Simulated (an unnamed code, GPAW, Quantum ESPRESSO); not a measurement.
# TiSe2: valence-band photoemission

What would valence photoemission of TiSe2 look like, and what sets its shape?

What experiments report for this system:
- Band energy, binding energy of Se 4p-derived band (peak C) at M point, relative to Fermi level: 2 eV (momentum-resolved photoelectron spectroscopy; single crystal grown by chemical vapor transport, cleaved before measurement; 300 K; rounded band position read from photoemission map; kz only approximately at M, based on an assumed inner potential). “Momentum-resolved resonant photoelectron spectroscopic study for 1T-TiSe2: Observation of negative q in the Fano resonance due to inter-atomic interaction in the valence band”, 2024, arxiv:2402.04664.

Program: unnamed code, Quantum ESPRESSO 7.5 and GPAW 26.7.0. Level of theory: DFT, PBE, plane-wave PAW, default files, scalar-relativistic, in the first sound run; inputs show where later runs differ. Results are calculated unless marked as measured.

## 1. Starting point

The structure is trigonal, space group P-3m1 (No. 164). Conventional cell: a = 3.536 Å, b = 3.536 Å, c = 6.004 Å, α = 90.00°, β = 90.00°, γ = 120.00°. Nearest to Se lie 3 Ti at 2.55 Å. Nearest to Ti lie 6 Se at 2.55 Å. Farther neighbours and most contacts between anions are not listed.

## 2. Self-consistent run, DOS and bands

The base run gives the projected DOS, from which the spectra are built. The DOS is taken on a denser mesh than the density.

Input file input.yaml:

```yaml
crystal:
  lattice:
    - [3.536, 0.0, 0.0]
    - [-1.768, 3.0622658278, 0.0]
    - [0.0, 0.0, 6.004]
  atoms:
    - { symbol: Se, position: [0.6666666667, 0.3333333333, 0.7448] }
    - { symbol: Se, position: [0.3333333333, 0.6666666667, 0.2552] }
    - { symbol: Ti, position: [0.0, 0.0, 0.0] }
kpoints:
  mp_grid: { grid: [12, 12, 6] }
  band_path:
    path:
      - [[0.0, 0.0, 0.0], [0.5, 0.0, 0.0], [0.333333, 0.333333, 0.0], [0.0, 0.0, 0.0], [0.0, 0.0, 0.5], [0.5, 0.0, 0.5], [0.333333, 0.333333, 0.5], [0.0, 0.0, 0.5]]
      - [[0.5, 0.0, 0.5], [0.5, 0.0, 0.0]]
      - [[0.333333, 0.333333, 0.5], [0.333333, 0.333333, 0.0]]
    npoints: 10
scf:
  occupations: { method: fermi_dirac, width: 0.02 }
  n_extra_bands: 10
hamiltonian:
  xc: pbe
  pseudopotentials: { kind: paw }
output:
  forces: true
  stress: true
  dos:
    projected: true
    de: 0.05
    e_range: [-30, 12]
    nscf_kmesh: { grid: [18, 18, 8] }
  fatbands: true
```

Run with:

```sh
> dft run input.yaml --threads 4 --pin off --max-ram 8192MiB --backend cpu --events-out ev --progress --plain --runs-dir out
```

Numbers of over 12 decimals in the logs are rounded to 6 here.

The log of the run:

```text
scf.n_extra_bands = 10 over 22 filled bands (N_el = 44.0): the run solves 32 bands
Engine: dft, aarch64-unknown-linux-gnu
Pseudopotentials: kind: paw
Pseudopotential: Se, paw, valence charge 16, recommended cutoff 420 eV (normal), Se.paw
Pseudopotential: Ti, paw, valence charge 12, recommended cutoff 420 eV (normal), Ti.paw
Functional definition: PBE
  parameter kappa = 0.804
  parameter beta = 0.066725
  exchange = pbe_x(kappa = kappa, mu = beta*pi^2/3)
  correlation = pbe_c(beta = beta)
Crystal: 3 atoms, lattice volume = 65.012 Å³
Basis set: ecut = 420 eV, 1287 PW (Γ), exchange–correlation on 48×48×90 points (8 copies of the dense FFT grid, shifted against one another)
Bands: 32, of which v1, the nominal top of the filled ones, is band 22 counted from 1 (21 counted from 0)
Symmetry: 12 space group operations
Space group: P-3m1 (ITA 164), of the structure as read, at distance tolerance 4.0e-5 Å
k-points: 100 of 864
Non-local potential: Se, projectors of the file, l = 0: 2, l = 1: 2, l = 2: 3, l = 3: 1
Non-local potential: Ti, projectors of the file, l = 0: 3, l = 1: 2, l = 2: 3, l = 3: 1
PAW form: soft (Blöchl's): semilocal exchange-correlation on the pseudo side does not see the compensation charge
PAW one-centre angular grid: Se, 590 points (default); XC on 64 Gauss nodes
PAW one-centre angular grid: Ti, 590 points (default); XC on 64 Gauss nodes
Initial density: superposition of atomic densities (neutral atoms: chi_scale 0, normalization atom), corrected by the library's trained network
Initial wavefunctions: pseudopotential atomic-orbital guess
Functional: x = pbe(κ = 0.804, μ = 0.219515), c = pbe(β = 0.066725)
SCF iter   1: F=—  HF=-13441.172408 eV  |F-HF|=—  |Δ(HF+E_count)|=         —  Δρ=3.06e-3  dr2=1.31e-2  ethr=1.77e-3  ⟨swp⟩=5.9  Hψ=13096  notcnv=0  defer=9
preconditioner: auto → LDOS  [metal: Δε(μ)=0.032 eV  Ē_g=10.380 eV  σ=0.020 eV  W_gap=0.36  n_scr=22 (ndim 8)  ℏωp=18.4 eV  f_vac=0.032  D(μ)=0.53/eV (n_scr^D=2)  β→1.0]
SCF iter   2: F=—  HF=-13441.180967 eV  |F-HF|=—  |Δ(HF+E_count)|=   8.56e-3  Δρ=7.82e-3  dr2=8.64e-2  ethr=2.98e-5  ⟨swp⟩=2.2  Hψ=5006  notcnv=0  defer=487
SCF iter   3: F=—  HF=-13441.172039 eV  |F-HF|=—  |Δ(HF+E_count)|=   8.93e-3  Δρ=4.59e-4  dr2=2.67e-4  ethr=2.98e-5  ⟨swp⟩=2.1  Hψ=3845  notcnv=0  defer=487
SCF iter   4: F=—  HF=-13441.172015 eV  |F-HF|=—  |Δ(HF+E_count)|=   2.44e-5  Δρ=8.13e-5  dr2=1.38e-5  ethr=6.07e-7  ⟨swp⟩=2.0  Hψ=3407  notcnv=0  defer=487
SCF iter   5: F=—  HF=-13441.172010 eV  |F-HF|=—  |Δ(HF+E_count)|=   4.42e-6  Δρ=3.36e-5  dr2=8.13e-7  ethr=3.13e-8  ⟨swp⟩=2.1  Hψ=3522  notcnv=0  defer=487
SCF iter   6: F=-13441.172010 eV  HF=-13441.172010 eV  |F-HF|=1.26e-9  |Δ(HF+E_count)|=   2.71e-8  Δρ=4.56e-6  dr2=1.52e-8  ethr=2.27e-10  ⟨swp⟩=8.5  Hψ=15417  notcnv=0
SCF 1 converged in 6 iterations: F = -13441.172010 eV  dr2 = 1.52e-8
  greatest PAW one-centre occupation: 1.000 electrons in one spin orbital (limit 2), on the Se atom at site 1 (counted from 0), in its partial waves of l = 2
NSCF: frozen V_eff on 93 k-points
NSCF: frozen V_eff on 266 k-points
SCF converged after 6 iterations
Free energy (F): -13441.172010 eV
Harris-Foulkes:  -13441.172010 eV  (|F-HF|=1.26e-9)
Internal energy: -13441.171197 eV  (E = F + TS)
E sigma→0 (E₀):  -13441.171604 eV
Entropy (-TS):   -0.000813 eV (-0.271 meV/atom)
Fermi energy:    9.659826 eV
--- Per-component energies (eV) ---
  E_band       = -922.352992
  E_kinetic    = 509.555743
  E_local      = -5777.904322  (includes V_loc(G=0)·N_el)
  E_nonlocal   = -1185.073000
  E_hartree    = 2790.881719
  E_xc         = -307.036423
  E_vxc        = -319.832266  (∫ρ·V_xc dr)
  E_paw        = -4868.947019  (= ΣΔE_a)
  E_vpaw       = 269.138390  (= ΣTr[D̂ρ^β])
  E_aug_tail   = -0.001079  (compensation charges beyond the density's cutoff)
  E_ewald      = -4602.646816
  E_smearing   = -0.000813  (= −TS)
  E_closure    = 0.000000  (closes the sum)
  Σ components = -13441.172010   (vs F -13441.172010, Δ=0.00e0)
--- Forces (eV/Å), atoms counted from 1 ---
  atom   1  Se     0.00000000     0.00000000    -0.06083711
  atom   2  Se     0.00000000    -0.00000000     0.06083711
  atom   3  Ti     0.00000000     0.00000000     0.00000000
  max |Σ_I F_I| component: 5.78e-19 eV/Å
--- Stress (GPa, compression-positive) ---
        1.161966       0.000000      -0.000000
        0.000000       1.161966      -0.000000
       -0.000000      -0.000000       2.184205
  P = ⅓ Tr σ = 1.5027 GPa (15.027 kbar)
--- Band table (eV; the first three rows and the last of 100) ---
  k-point 0: bands = [... 18 lower, 7.3427, 9.8415, 10.1122, 10.1122, 10.1327, 10.1327, 10.3046, 12.9728, ... 6 higher]
  k-point 1: bands = [... 18 lower, 7.3560, 9.0675, 10.0703, 10.0703, 10.1138, 10.1138, 10.6410, 13.0547, ... 6 higher]
  k-point 2: bands = [... 18 lower, 7.3836, 7.8918, 9.9645, 9.9645, 10.1032, 10.1032, 10.8304, 13.2163, ... 6 higher]
  k-point 99: bands = [... 18 lower, 5.8568, 6.5343, 7.5784, 7.5784, 10.7641, 10.9159, 10.9159, 13.0576, ... 6 higher]
```

The job ended after 7.8 s (4 threads of Arm Neoverse V2, shared host; peak memory 0.52 GiB).

This step gave:

```
free energy                                    : -13441.1720 eV
energy at zero smearing                        : -13441.1716 eV
smearing term TS                               : 8.13e-4 eV
Fermi energy                                   : 9.660 eV
symmetry operations                            : 12
pressure                                       : 1.503 GPa
zero of energy                                 : Fermi level
share of occupied states in no projected shell : 0.0089 of the occupied states in the window
DOS at the Fermi level                         : 0.7922 states/eV/cell
```

The electronic bands at the labelled points (eV, zero at the Fermi level; # counts the bands kept):

| point | #3 | #4 | #5 | #6 | #7 | #8 | #9 | #10 |
| --- | --- | --- | --- | --- | --- | --- | --- | --- |
| Γ | -2.33 | 0.17 | 0.44 | 0.44 | 0.46 | 0.46 | 0.63 | 3.30 |
| halfway | -2.81 | -2.22 | -1.00 | -0.77 | 0.30 | 1.34 | 1.38 | 3.13 |
| M | -2.78 | -2.72 | -2.30 | -1.40 | 0.08 | 1.33 | 1.72 | 3.19 |
| halfway | -2.83 | -2.83 | -2.56 | -2.22 | 0.83 | 1.40 | 1.65 | 2.80 |
| K | -3.96 | -2.59 | -2.59 | -2.39 | 1.08 | 1.61 | 1.61 | 2.56 |
| halfway | -3.19 | -2.37 | -1.84 | -0.87 | 0.56 | 1.47 | 1.52 | 2.54 |
| Γ | -2.33 | 0.17 | 0.44 | 0.44 | 0.46 | 0.46 | 0.63 | 3.30 |
| halfway | -2.30 | -1.19 | 0.34 | 0.34 | 0.43 | 0.43 | 1.09 | 3.46 |
| A | -2.28 | -2.28 | 0.24 | 0.24 | 0.42 | 0.42 | 1.20 | 3.62 |
| halfway | -2.50 | -2.25 | -1.41 | -0.96 | 0.32 | 1.44 | 1.75 | 2.57 |
| L | -2.72 | -2.51 | -1.23 | -1.00 | -0.18 | 1.33 | 1.69 | 3.08 |
| halfway | -2.85 | -2.80 | -2.06 | -1.61 | 0.50 | 1.38 | 1.53 | 2.87 |
| H | -3.82 | -3.14 | -2.10 | -2.10 | 1.09 | 1.24 | 1.24 | 3.38 |
| halfway | -2.54 | -2.12 | -1.88 | -1.39 | 0.76 | 1.11 | 1.83 | 2.73 |
| A | -2.28 | -2.28 | 0.24 | 0.24 | 0.42 | 0.42 | 1.20 | 3.62 |
| jump to L | -2.72 | -2.51 | -1.23 | -1.00 | -0.18 | 1.33 | 1.69 | 3.08 |
| halfway | -2.83 | -2.42 | -1.87 | -1.19 | 0.00 | 1.33 | 1.71 | 3.34 |
| M | -2.78 | -2.72 | -2.30 | -1.40 | 0.08 | 1.33 | 1.72 | 3.19 |
| jump to H | -3.82 | -3.14 | -2.10 | -2.10 | 1.09 | 1.24 | 1.24 | 3.38 |
| halfway | -4.12 | -2.71 | -2.33 | -2.33 | 1.09 | 1.40 | 1.40 | 2.96 |
| K | -3.96 | -2.59 | -2.59 | -2.39 | 1.08 | 1.61 | 1.61 | 2.56 |

Of the projections kept (Se s, Se p, Ti s, Ti d, not projected), the largest for each band there; the rest of the weight can lie on other orbitals:

| point | #3 | #4 | #5 | #6 | #7 | #8 | #9 | #10 |
| --- | --- | --- | --- | --- | --- | --- | --- | --- |
| Γ | Ti d 0.53 | Se p 0.98 | Ti d 0.98 | Ti d 0.98 | Se p 0.99 | Se p 0.99 | Ti d 0.84 | Se p 0.53 |
| M | Se p 0.55 | Se p 0.97 | Se p 0.52 | Se p 0.98 | Ti d 0.81 | Ti d 1.00 | Ti d 0.88 | Ti d 0.54 |
| K | Se p 0.75 | Se p 0.74 | Se p 0.74 | Se p 0.97 | Ti d 0.92 | Ti d 0.78 | Ti d 0.78 | Ti d 0.67 |
| Γ | Ti d 0.53 | Se p 0.98 | Ti d 0.98 | Ti d 0.98 | Se p 0.99 | Se p 0.99 | Ti d 0.84 | Se p 0.53 |
| A | Ti d 0.55 | Ti d 0.55 | Se p 0.99 | Se p 0.99 | Ti d 0.98 | Ti d 0.98 | Ti d 0.73 | Se p 0.55 |
| L | Se p 0.62 | Se p 0.57 | Se p 0.95 | Se p 0.97 | Ti d 0.86 | Ti d 1.00 | Ti d 0.90 | Ti d 0.55 |

The DOS has structure finer than the step of the table below, so its rows give means over 1 eV, whole bins alone (the curve runs from -15.4 to 8.78 eV). Peaks (eV: height): total -12.2: 7.76, -2.3: 5.86, 1.4: 10.4, 1.6: 6.57; Se 4p -4.3: 3.40, -2.7: 3.18, -2.3: 3.48, -1.4: 2.35; Ti 3d -2.3: 2.24, 0.6: 3.51, 1.4: 8.84, 1.6: 5.48; Se 4s -12.2: 7.14; Ti 4s -13.5: 0.226, -4.4: 0.200, 7.6: 0.470, 8.6: 0.154.

* holds the states left over by the projection beside any projected weight of its own. The DOS by E, zero at the Fermi level; means over each step; values in states/eV/cell:

| E (eV) | total | Se 4p | Ti 3d | Se 4s | Ti 4s | Ti 4p* |
| --- | --- | --- | --- | --- | --- | --- |
| -14 | 0.215 | 0.00306 | 2.3e-4 | 0.142 | 0.0695 | 3.4e-4 |
| -13 | 1.70 | 0.0427 | 0.0476 | 1.42 | 0.183 | 0.00731 |
| -12 | 2.09 | 0.0262 | 0.125 | 1.90 | 0.0284 | 0.00795 |
| -11 | 0 | 0 | 0 | 0 | 0 | 0 |
| -10 | 0 | 0 | 0 | 0 | 0 | 0 |
| -9 | 0 | 0 | 0 | 0 | 0 | 0 |
| -8 | 0 | 0 | 0 | 0 | 0 | 0 |
| -7 | 0 | 0 | 0 | 0 | 0 | 0 |
| -6 | 0 | 0 | 0 | 0 | 0 | 0 |
| -5 | 1.10 | 0.803 | 0.155 | 0.0227 | 0.110 | 0.0101 |
| -4 | 2.49 | 1.94 | 0.341 | 0.0670 | 0.111 | 0.0364 |
| -3 | 2.88 | 2.03 | 0.700 | 0.0503 | 0.0480 | 0.0482 |
| -2 | 3.51 | 2.40 | 0.974 | 0.0597 | 0.0228 | 0.0511 |
| -1 | 1.73 | 1.35 | 0.319 | 0.0208 | 0.00656 | 0.0320 |
| 0 | 1.15 | 0.342 | 0.766 | 0.0127 | 0.00875 | 0.0215 |
| 1 | 3.51 | 0.624 | 2.81 | 0.0157 | 0.0192 | 0.0374 |
| 2 | 1.80 | 0.311 | 1.43 | 0.0120 | 0.0280 | 0.0157 |
| 3 | 3.28 | 1.22 | 1.83 | 0.0800 | 0.0167 | 0.130 |
| 4 | 0.559 | 0.207 | 0.307 | 0.0218 | 0.00308 | 0.0198 |
| 5 | 0.0788 | 0.00307 | 0.00158 | 7.5e-4 | 0.00610 | 0.0673 |
| 6 | 0.910 | 0.0607 | 0.0165 | 0.0159 | 0.156 | 0.661 |
| 7 | 1.97 | 0.137 | 0.0297 | 0.0541 | 0.368 | 1.38 |
| 8 | 2.08 | 0.112 | 0.0260 | 0.0423 | 0.257 | 1.64 |

This run's widths, added to any smearing of the DOS itself: Gaussian 0.6 eV, Lorentzian 0.05 eV plus 0.08 an eV of depth. Table of intensity by binding energy, zero at the Fermi level; values in % of the maximum within 13 eV:

| binding energy (eV) | 21.2 eV | 100 eV | 1486.7 eV | 5414.7 eV | 9251.7 eV |
| --- | --- | --- | --- | --- | --- |
| -1 | 1.03 | 0.893 | 1.32 | 0.853 | 0.654 |
| 0 | 9.80 | 10.5 | 9.49 | 5.30 | 3.69 |
| 1 | 43.7 | 31.9 | 50.3 | 28.4 | 19.5 |
| 2 | 81.8 | 74.6 | 86.5 | 48.8 | 33.9 |
| 3 | 67.4 | 58.0 | 73.8 | 42.0 | 29.3 |
| 4 | 51.7 | 32.9 | 65.3 | 38.5 | 27.3 |
| 5 | 25.7 | 16.6 | 33.0 | 19.6 | 14.0 |
| 6 | 3.29 | 2.43 | 4.82 | 3.25 | 2.55 |
| 7 | 1.18 | 1.11 | 2.49 | 2.07 | 1.82 |
| 8 | 0.651 | 0.892 | 2.36 | 2.30 | 2.16 |
| 9 | 0.420 | 1.01 | 3.10 | 3.33 | 3.24 |
| 10 | 0.295 | 1.60 | 5.44 | 6.14 | 6.08 |
| 11 | 0.219 | 4.02 | 14.3 | 16.6 | 16.5 |
| 12 | - | 17.7 | 63.8 | 74.4 | 74.4 |
| 13 | - | 16.7 | 64.0 | 74.4 | 74.3 |
| 14 | - | 4.96 | 19.9 | 23.0 | 22.9 |
| 15 | - | 1.66 | 6.39 | 7.36 | 7.33 |

Maxima picked by a test of local sharpness, so broad peaks and shoulders can be missing; peaks within 0.45 eV of a curve's cut are left out. Valence peaks, by row:

| photon energy (eV) | binding energy (eV) | height (% of the maximum within 13 eV) | main shell | its share (%) |
| --- | --- | --- | --- | --- |
| 21.2 | 4.2 | 54.58 | Se 4p | 81.16 |
| 21.2 | 2.4 | 100 | Se 4p | 63.83 |
| 100 | 12.45 | 23.42 | Se 4s | 70.98 |
| 100 | 4.2 | 33.9 | Ti 3d | 72.59 |
| 100 | 2.4 | 100 | Ti 3d | 87.38 |
| 1487 | 12.45 | 85.77 | Se 4s | 97.08 |
| 1487 | 4.25 | 69.23 | Se 4p | 90.85 |
| 1487 | 2.4 | 100 | Se 4p | 90.55 |
| 5415 | 12.45 | 100 | Se 4s | 98.5 |
| 5415 | 4.2 | 40.67 | Se 4p | 86.78 |
| 5415 | 2.4 | 55.76 | Se 4p | 91.19 |
| 9252 | 12.45 | 100 | Se 4s | 98.84 |
| 9252 | 4.2 | 28.74 | Se 4p | 82.06 |
| 9252 | 2.4 | 38.57 | Se 4p | 88.13 |

Shapes are the site's partial DOS without matrix elements, which overweights lines from ligand s bands. Intensity against emission energy less the core level's binding energy, zero at the Fermi level; read off at these points; values in % of the unpolarised maximum:

| emission energy less the core level's binding energy (eV) | Se K-beta valence | Se K-beta valence, E along x | Se K-beta valence, E along y | Se K-beta valence, E along z | Se L3-N1 | Ti L-alpha |
| --- | --- | --- | --- | --- | --- | --- |
| -15.0 | 2.12 | 2.08 | 2.08 | 2.20 | 18.0 | 0.568 |
| -14.0 | 2.72 | 2.66 | 2.66 | 2.86 | 41.1 | 1.31 |
| -13.0 | 3.45 | 3.35 | 3.35 | 3.66 | 86.8 | 4.69 |
| -12.0 | 3.98 | 3.87 | 3.87 | 4.20 | 85.2 | 5.93 |
| -11.0 | 4.51 | 4.44 | 4.44 | 4.65 | 35.5 | 1.66 |
| -10.0 | 5.56 | 5.53 | 5.53 | 5.62 | 15.8 | 0.849 |
| -9.0 | 7.43 | 7.43 | 7.43 | 7.42 | 8.65 | 0.727 |
| -8.0 | 10.7 | 10.8 | 10.8 | 10.6 | 5.51 | 0.858 |
| -7.0 | 17.1 | 17.3 | 17.3 | 16.8 | 3.97 | 1.31 |
| -6.0 | 30.6 | 31.0 | 31.0 | 29.8 | 3.44 | 2.97 |
| -5.0 | 55.9 | 56.6 | 56.6 | 54.5 | 4.44 | 15.3 |
| -4.0 | 80.9 | 81.1 | 81.1 | 80.5 | 5.99 | 29.9 |
| -3.0 | 96.4 | 95.1 | 95.1 | 98.9 | 5.79 | 58.4 |
| -2.5 | 100.0 | 98.4 | 98.4 | 103 | 5.78 | 97.4 |
| -2.4 | 99.9 | 98.3 | 98.3 | 103 | 5.75 | 99.5 |
| -2.0 | 96.7 | 94.9 | 94.9 | 100 | 5.44 | 74.6 |
| -1.0 | 71.5 | 69.3 | 69.3 | 75.8 | 3.27 | 31.5 |
| 0.0 | 40.1 | 38.6 | 38.6 | 42.9 | 1.59 | 12.1 |
| 1.0 | 21.2 | 20.4 | 20.4 | 22.5 | 0.978 | 1.68 |

Sums over each group's atoms; left-over states aren't shared out by site. Site centres, by row:

| group | element | shell | occupied states | centre of occupied part (eV) | centre up to the window's top (eV) |
| --- | --- | --- | --- | --- | --- |
| Se1 | Se | 4s | 3.676 | -12 | -10.9 |
| Se1 | Se | 4p | 8.778 | -2.866 | -1.454 |
| Ti3 | Ti | 4s | 0.5795 | -8.407 | 0.8363 |
| Ti3 | Ti | 3d | 2.759 | -3.171 | 0.4307 |

The spectra weight each projected shell by its atomic cross section (Dirac–Hartree–Slater) and angular factor, for unpolarised light with the analyser at 54.7° from the beam. Broadening, on top of any smearing of the DOS itself: a Gaussian of 0.6 eV and a Lorentzian of 0.05 eV plus 0.08 times the binding energy (full widths), Fermi edge at 20 K. Curves are cut 10 eV under the photon energy, above any shell that the free atom's threshold puts out of reach, or at the lower edge of the window: 11.2 eV at 21.2 eV, 15.4 eV at 100 eV, 15.4 eV at 1486.7 eV, 15.4 eV at 5414.7 eV and 15.4 eV at 9251.7 eV. A star in tables and legends marks shells that hold the states left over by the projection (0.9 % of the filled ones), a stand-in for orbitals that the files don't project on. Dipole terms alone, which is rough above 3 keV; no background, satellites or final-state effects.

How the area divides among the shells (%):

| shell | 21.2 eV | 100 eV | 1486.7 eV | 5414.7 eV | 9251.7 eV |
| --- | --- | --- | --- | --- | --- |
| Se 4s | 0.0 | 13.8 | 37.8 | 56.7 | 66.1 |
| Se 4p | 72.9 | 13.8 | 58.4 | 41.6 | 32.3 |
| Ti 3d | 27.0 | 71.5 | 2.4 | 0.2 | 0.1 |

At the Fermi level the DOS is 0.79 states/eV a cell, and on the broadened curves Ti 3d holds 63 % of the total there.

[end of part 1 of 9]

[Logs are printed without paths, hosts, clocks, repeated set-up lines and the standing remarks that a program may print on its own settings, such as how far it seeks lower states.]

[Hosts, paths, dates, database ids (printed as entryN), source tags and the programs' standing remarks are cut or masked in the printed files.]

[Maps of the electrostatic potential energy from the unnamed code leave out the sawtooth potential of an applied field or a dipole correction, so their vacuum need not be flat; work functions include it.]

[Peak lists hold at most the 14 tallest peaks of each spectrum; further lines can be left out.]
